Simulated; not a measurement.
# I_F (+1) in a 54-atom cell of LiF (Fm-3m), part 2 of 2

Aim: the structure, spin and electronic states of I_F in LiF (Fm-3m) with charge +1. The model is a cell of 54 host atoms with 1 F taken out and 1 I put in.

Plane-wave PAW DFT, PBEsol; relaxation and single points of a defect supercell at fixed charge in a uniform background.

So far: Set-up; Relaxing the atoms, PBEsol.

### Step 3. Single point on the relaxed structure

Level of this step: plane-wave PAW DFT, PBEsol; single point of a charged defect supercell on the structure relaxed with PBEsol; PAW set soft_1.

The relaxed structure is kept and the sampling changed to a 2×2×2 shifted mesh. This run also reports how far each state near the gap is spread, and the spin density at the nuclei.

The sampling is now a 2×2×2 shifted mesh.

Input file qp1_M1.point/input.yaml:

```yaml
crystal:
  checkpoint: "../qp1_M1.relax_smeared.run"
  host: checkpoint
total_charge: 1
basis:
  ecutwfc: 420
  xc_grid: 2
hamiltonian:
  xc: pbesol
  pseudopotentials: { kind: paw, paw: { folder: soft_1 }, xc_functional: pbe }
kpoints:
  mp_grid: { grid: [2, 2, 2], shift: [0.5, 0.5, 0.5] }
magnetization:
  spin_polarized: true
  initial_magnetization: 1
  spin_locking: { lock_magnetization: hard }
scf:
  occupations: { method: fermi_dirac, width: 0.01 }
  max_iter: 60
output:
  forces: true
  eigenvalues: true
  charged_corrections:
    epsilon: 2.09
    static_epsilon: 9.46
    defect_position: [0.5, 0.5, 0.5]
  eigenstates: { localisation: true }
  populations: true
  efg: {}
checkpoint:
  read: "../qp1_M1.relax_smeared.run"
  write: "../qp1_M1.point.run"
  compress: false
  write_wavefunctions: false
  write_every: 100000
```

Started as:

```console
dft run input.yaml --threads 4 --pin off --max-ram 7536MiB --backend cpu --events-out ev --progress --plain --runs-dir out
```

Numbers of over 12 decimals in the logs are rounded to 6 here.

Output:

```text
[...]
crystal.checkpoint: the structure is that of <dir>, a `relax` run, at its step 8: its result, under pbesol at a charge of 1 e; 54 atoms read, 0 with a starting moment; crystal.structure_sha256 for this input is
I: output.efg is read without spin–orbit coupling, which moves field gradients at and beside such atoms by some per cent and up to a factor of two; PAW files take it under magnetization.noncollinear and magnetization.spin_orbit
[...]
Crystal: 54 atoms, lattice volume = 434.138 Å³
Basis set: ecut = 420 eV, 8441 PW (Γ), exchange–correlation on 120×120×120 points (8 copies of the dense FFT grid, shifted against one another)
Bands: 194, of which v1, the nominal top of the filled ones, is band 140 counted from 1 (139 counted from 0)
Symmetry: 1 space group operations
[...]
k-points: 4 of 8 (time reversal used)
[...]
Stability of the state it starts from, as read at its close in the collinear treatment: not read negative (Ritz values of 1 − χ₀K, real part plus size of imaginary part, from 1.1 to 1.2, by its mixing steps under no symmetry); [...]
Starting moments: Σ|m| = 1 μB on 54 of 54 sites; this step starts from the density that it was given
[...]
iter 1 solved again at ethr=5.18e-6 eV; its pass at ethr=3.10e-3 eV (dr2=1.45e-2 eV) is discarded
[...]
SCF iter   9: F=-33807.485257 eV  HF=-33807.485257 eV  |F-HF|=8.59e-10  |Δ(HF+E_count)|=   1.26e-9  Δρ=6.87e-7 (↑3.17e-7 ↓6.87e-7)  dr2=2.65e-9  dr2_m=4.41e-10  M=1.000 μB ∫|m|=1.076 μB  ethr=4.66e-12  ⟨swp⟩=3.0  Hψ=3190  notcnv=0
SCF 1 converged in 9 iterations: F = -33807.485257 eV  dr2 = 2.65e-9
[...]
SCF converged after 9 iterations
[...]
Magnetization: 1.0000 μB (140.0000 up, 139.0000 down)
Absolute magnetization: 1.0526 μB (∫|ρ↑−ρ↓|, with the PAW one-centre terms)
[...]
Per-site moments (μB) at R_I (Å): [(1.671011937723349e-5, 0.787971), (0.000998931, 0.818098), (4.197707309957706e-6, 0.794044), [... 51 left out ...]
Free energy (F): -33807.485257 eV
[...]
Internal energy: -33807.483888 eV  (E = F + TS)
E sigma→0 (E₀):  -33807.484572 eV
Entropy (-TS):   -0.001369 eV (-0.025 meV/atom)
Fermi energy:    3.975044 (↑ 7.564526, ↓ 3.975044) eV
[...]
--- Forces (eV/Å), atoms counted from 1 ---
  atom   1  Li     0.00080825     0.00029737     0.00113907
  atom   2  F      0.00914097     0.01160955    -0.01635329
  [... 9 atoms left out ...]
  atom  12  F      0.00931916    -0.01525021     0.02300050
  [... 11 atoms left out ...]
  atom  24  F     -0.01789805     0.00844290     0.01982978
  [... 3 atoms left out ...]
  atom  28  I     -0.00371819    -0.00291031     0.00005257
  atom  29  Li     0.02675833     0.02850061     0.03001454
  [... 3 atoms left out ...]
  atom  33  Li     0.00765893    -0.01673003     0.02020371
  [... 1 atom left out ...]
  atom  35  Li     0.02132658    -0.01610431    -0.01778853
  [... 8 atoms left out ...]
  atom  44  F     -0.01112077     0.01573728    -0.02362652
  atom  45  Li    -0.02044259     0.00927009     0.02096894
  [... 1 atom left out ...]
  atom  47  Li    -0.01013702     0.01829949    -0.01012051
  [... 3 atoms left out ...]
  atom  51  Li    -0.01575186    -0.01053052    -0.02803839
  [... 3 atoms left out ...]
  max |Σ_I F_I| component: 1.47e-6 eV/Å
--- PAW observables at the nuclei: V_zz in 10²¹ V/m², potentials from the cell's mean, atoms counted from 1 ---
  [... 22 lines on atoms farther from the defect left out ...]
  atom  12  F  V_zz =    +1.694596   η = 0.9218   by run symmetry: allowed
            electrostatic potential = -735.541248 V   contact ρ = 3115.812715 e/Å³   contact ρ_s (e/Å³): all electrons +0.219135, valence +0.341429
  [... 22 lines on atoms farther from the defect left out ...]
  atom  24  F  V_zz =    -1.422942   η = 0.8243   by run symmetry: allowed
[...]
atom  28  I  V_zz =  +112.269715   η = 0.0375   by run symmetry: allowed
[...]
atom  29  Li V_zz =    +0.084528   η = 0.8938   by run symmetry: allowed
[...]
atom  33  Li V_zz =    -0.071039   η = 0.7850   by run symmetry: allowed
[...]
atom  35  Li V_zz =    -0.071160   η = 0.7680   by run symmetry: allowed
[...]
atom  44  F  V_zz =    +1.627444   η = 0.9874   by run symmetry: allowed
[...]
atom  45  Li V_zz =    -0.068816   η = 0.8077   by run symmetry: allowed
[...]
atom  47  Li V_zz =    -0.070986   η = 0.7774   by run symmetry: allowed
[...]
atom  51  Li V_zz =    +0.064333   η = 0.9432   by run symmetry: allowed
[...]
--- Charged-cell corrections in eV (Makov–Payne, q = +1.000 e, ε = 2.090 of the electrons, 9.460 with the ions) ---
[...]
E_corr1          = +1.314032  (monopole, q²α_M/2εL)
  F Makov-Payne    = n/a  (the rows are of the electrons' constant alone; dft place-levels tells what screens the charge)
[...]
--- Band table (eV; the first three rows and the last of 8) ---
[...]
[... further k-points left out ...]
--- Löwdin populations: 54 sites ---
  site symbol       q [e]    m [muB]
     0     Li      2.2165     0.0001
     1      F      7.7157     0.0011
  [... 9 atoms left out ...]
    11      F      7.6803     0.0576
  [... 11 atoms left out ...]
    23      F      7.6843     0.0517
  [... 3 atoms left out ...]
    27      I     16.8566     0.6807
    28     Li      2.2415     0.0021
  [... 3 atoms left out ...]
    32     Li      2.2428     0.0008
  [... 1 atom left out ...]
    34     Li      2.2426     0.0013
  [... 8 atoms left out ...]
    43      F      7.6815     0.0556
    44     Li      2.2424     0.0014
  [... 1 atom left out ...]
    46     Li      2.2431     0.0008
  [... 3 atoms left out ...]
    50     Li      2.2415     0.0023
  [... 3 atoms left out ...]
  spilling = 0.005833 (of n_electrons = 279.000000)
```

Elapsed: 70 s, on 4 threads of Arm Neoverse V1, shared host; peak memory 2 GiB.

Reading the cycles: dr2 is the Hartree energy of the density residual (eV), the measure of convergence; HF is the Harris–Foulkes estimate of the energy, which meets the free energy F at convergence.

Under PBEsol at a 2×2×2 shifted mesh the largest force component on this structure is 0.03 eV/Å.

From eigenstates.tsv, first k-point; energies on the run's zero. The participation number counts the atoms that a state is spread over, of 54; bands count from 0.

| spin | band | energy (eV) | occupation | participation | largest share on | share |
| --- | --- | --- | --- | --- | --- | --- |
| down | 133 | 1.693 | 1.00 | 17.3 | F30 | 0.09 |
| down | 134 | 1.700 | 1.00 | 14.1 | F54 | 0.13 |
| down | 135 | 1.717 | 1.00 | 22.1 | F52 | 0.07 |
| down | 136 | 1.740 | 1.00 | 22.8 | F8 | 0.07 |
| down | 137 | 3.758 | 1.00 | 4.0 | I28 | 0.48 |
| down | 138 | 3.950 | 0.92 | 4.1 | I28 | 0.46 |
| down | 139 | 4.244 | 0.00 | 3.8 | I28 | 0.48 |
| down | 140 | 11.385 | 0.00 | 52.7 | Li7 | 0.02 |
| down | 141 | 12.006 | 0.00 | 40.3 | I28 | 0.06 |
| down | 142 | 12.217 | 0.00 | 34.6 | I28 | 0.07 |
| down | 143 | 12.233 | 0.00 | 36.8 | I28 | 0.06 |
| up | 134 | 1.678 | 1.00 | 14.1 | F54 | 0.13 |
| up | 135 | 1.704 | 1.00 | 21.8 | F52 | 0.09 |
| up | 136 | 1.733 | 1.00 | 19.4 | F4 | 0.09 |
| up | 137 | 3.525 | 1.00 | 4.3 | I28 | 0.46 |
| up | 138 | 3.591 | 1.00 | 4.3 | I28 | 0.46 |
| up | 139 | 3.753 | 1.00 | 4.3 | I28 | 0.45 |
| up | 140 | 11.376 | 0.00 | 52.5 | Li7 | 0.02 |
| up | 141 | 11.967 | 0.00 | 39.5 | I28 | 0.07 |
| up | 142 | 12.134 | 0.00 | 31.9 | I28 | 0.08 |
| up | 143 | 12.159 | 0.00 | 32.9 | I28 | 0.08 |
| up | 144 | 12.393 | 0.00 | 46.1 | Li27 | 0.03 |

Under PBEsol at the first k-point of a 2×2×2 shifted mesh, the highest filled state is spin down, spread over 4 of 54 atoms, and the lowest empty one, 0.29 eV above it, is spin down, spread over 4 of 54 atoms.

Löwdin populations of the atoms near the centre, and their excess over far atoms of the same element, which can also hold differences between inequivalent host sites (the log counts sites from 0):

| atom | distance from the centre (Å) | electrons | excess |
| --- | --- | --- | --- |
| I28 | 0.01 | 16.857 | - |
| Li47 | 2.38 | 2.243 | 0.026 |
| Li35 | 2.38 | 2.243 | 0.026 |
| Li33 | 2.39 | 2.243 | 0.026 |
| Li45 | 2.39 | 2.242 | 0.026 |
| Li51 | 2.39 | 2.242 | 0.025 |
| Li29 | 2.40 | 2.241 | 0.025 |
| F12 | 2.84 | 7.680 | -0.037 |

The largest moments in the atoms' spheres: I28 0.31, F12 0.06, F44 0.06, F24 0.05, F32 0.05, F30 0.04 μB.

Isotropic hyperfine couplings from the contact spin densities (Fermi contact term with core polarisation, no dipolar part), the largest:

| atom | isotope | distance from the centre (Å) | contact spin density (e/Å³) | A (MHz) |
| --- | --- | --- | --- | --- |
| F12 | 19F | 2.84 | 0.219 | 136.6 |
| F44 | 19F | 2.84 | 0.211 | 131.3 |
| F24 | 19F | 2.85 | 0.187 | 116.8 |
| F32 | 19F | 2.85 | 0.182 | 113.3 |
| F30 | 19F | 2.87 | 0.140 | 87.0 |
| F26 | 19F | 2.88 | 0.138 | 86.1 |
| I28 | 127I | 0.01 | -0.636 | -84.9 |
| F22 | 19F | 2.94 | -0.0120 | -7.5 |
| F34 | 19F | 2.93 | -0.0118 | -7.3 |
| Li51 | 7Li | 2.39 | 0.0256 | 6.6 |

From the caveats of place-levels on the PBEsol run of this state at a 2×2×2 shifted mesh, each cut to its opening words:

- charge +1 (1 μB): it parts from the run at its places by a charge that spreads by about 1.6 Å along one vector (1.2 Å or more is wide), by its potential at epsilon 2.09, taken [...]
- charge +1 (1 μB): its alignment with the host at atomic sites is doubtful: the cell is too small to show whether the defect's potential has decayed: take a larger one

### Step 4. Results

```yaml
charge: +1
total_moment: 1.00 μB, locked in the input
energy_gained_in_the_first_finished_relaxation_of_this_state_as_set_up: 6.16 eV, from the randomly displaced start
largest_displacement_from_the_ideal_sites: 0.43 Å
neighbours_of_i28: Li 2.38, Li 2.38, Li 2.38, Li 2.39, Li 2.39, Li 2.40 Å
correction_by_place_levels_image_charge_and_alignment_pbesol: 1.15 eV
move_of_i28_off_its_site: 0.01 Å
highest_filled_state_at_the_first_k_point: spin down, spread over 4 of 54 atoms
lowest_empty_state_at_the_first_k_point: 0.29 eV above it, spin down, spread over 4 of 54 atoms
largest_moment_in_an_atom_s_sphere: 0.31 μB on I28
largest_contact_hyperfine_coupling: 137 MHz (19F, F12)
```

In words: At charge +1 the cell relaxes by 6.16 eV from its start (a figure that depends in part on that start) in its first finished relaxation; after the last one (PBEsol) atoms stand up to 0.43 Å from the ideal sites; at the first k-point the highest filled state is spread over 4 of 54 atoms and the lowest empty one lies 0.29 eV above it. place-levels (PBEsol) holds charge +1 at 1 μB, and puts (+1/0) at 2.09 eV above the valence top, with a gap of 9.06 eV. The energy fell by 6.164 eV from the randomly displaced start; against the sites as typed, Li29 ends farthest off, by 0.43 Å, once the mean shift is taken out. Against a neutral run at the same places, place-levels reads the difference in charge as wide (1.59 Å where it is widest against the cell, wide from 1.20 Å); the carrier so read can be that of either run. Fixed occupations did not converge here, and a width of 0.01 eV did. What this leaves open: the images are only 8.5 Å apart; PBEsol makes the gap too small and tends to spread out bound carriers; spin–orbit coupling, which can matter with heavy atoms, is left out.

[Logs are printed without paths, hosts, clocks, repeated set-up lines and the standing remarks that a program may print on its own settings, such as how far it seeks lower states.]

[Hosts, paths, dates, database ids (printed as entryN), source tags and the programs' standing remarks are cut or masked in the printed files.]

[A defect's name tells the site on which it was built; relaxed atoms can leave that site.]

[For some hosts the program warned that the k-mesh of the response run may be too coarse for force constants and the static dielectric constant; such warnings are not shown here.]
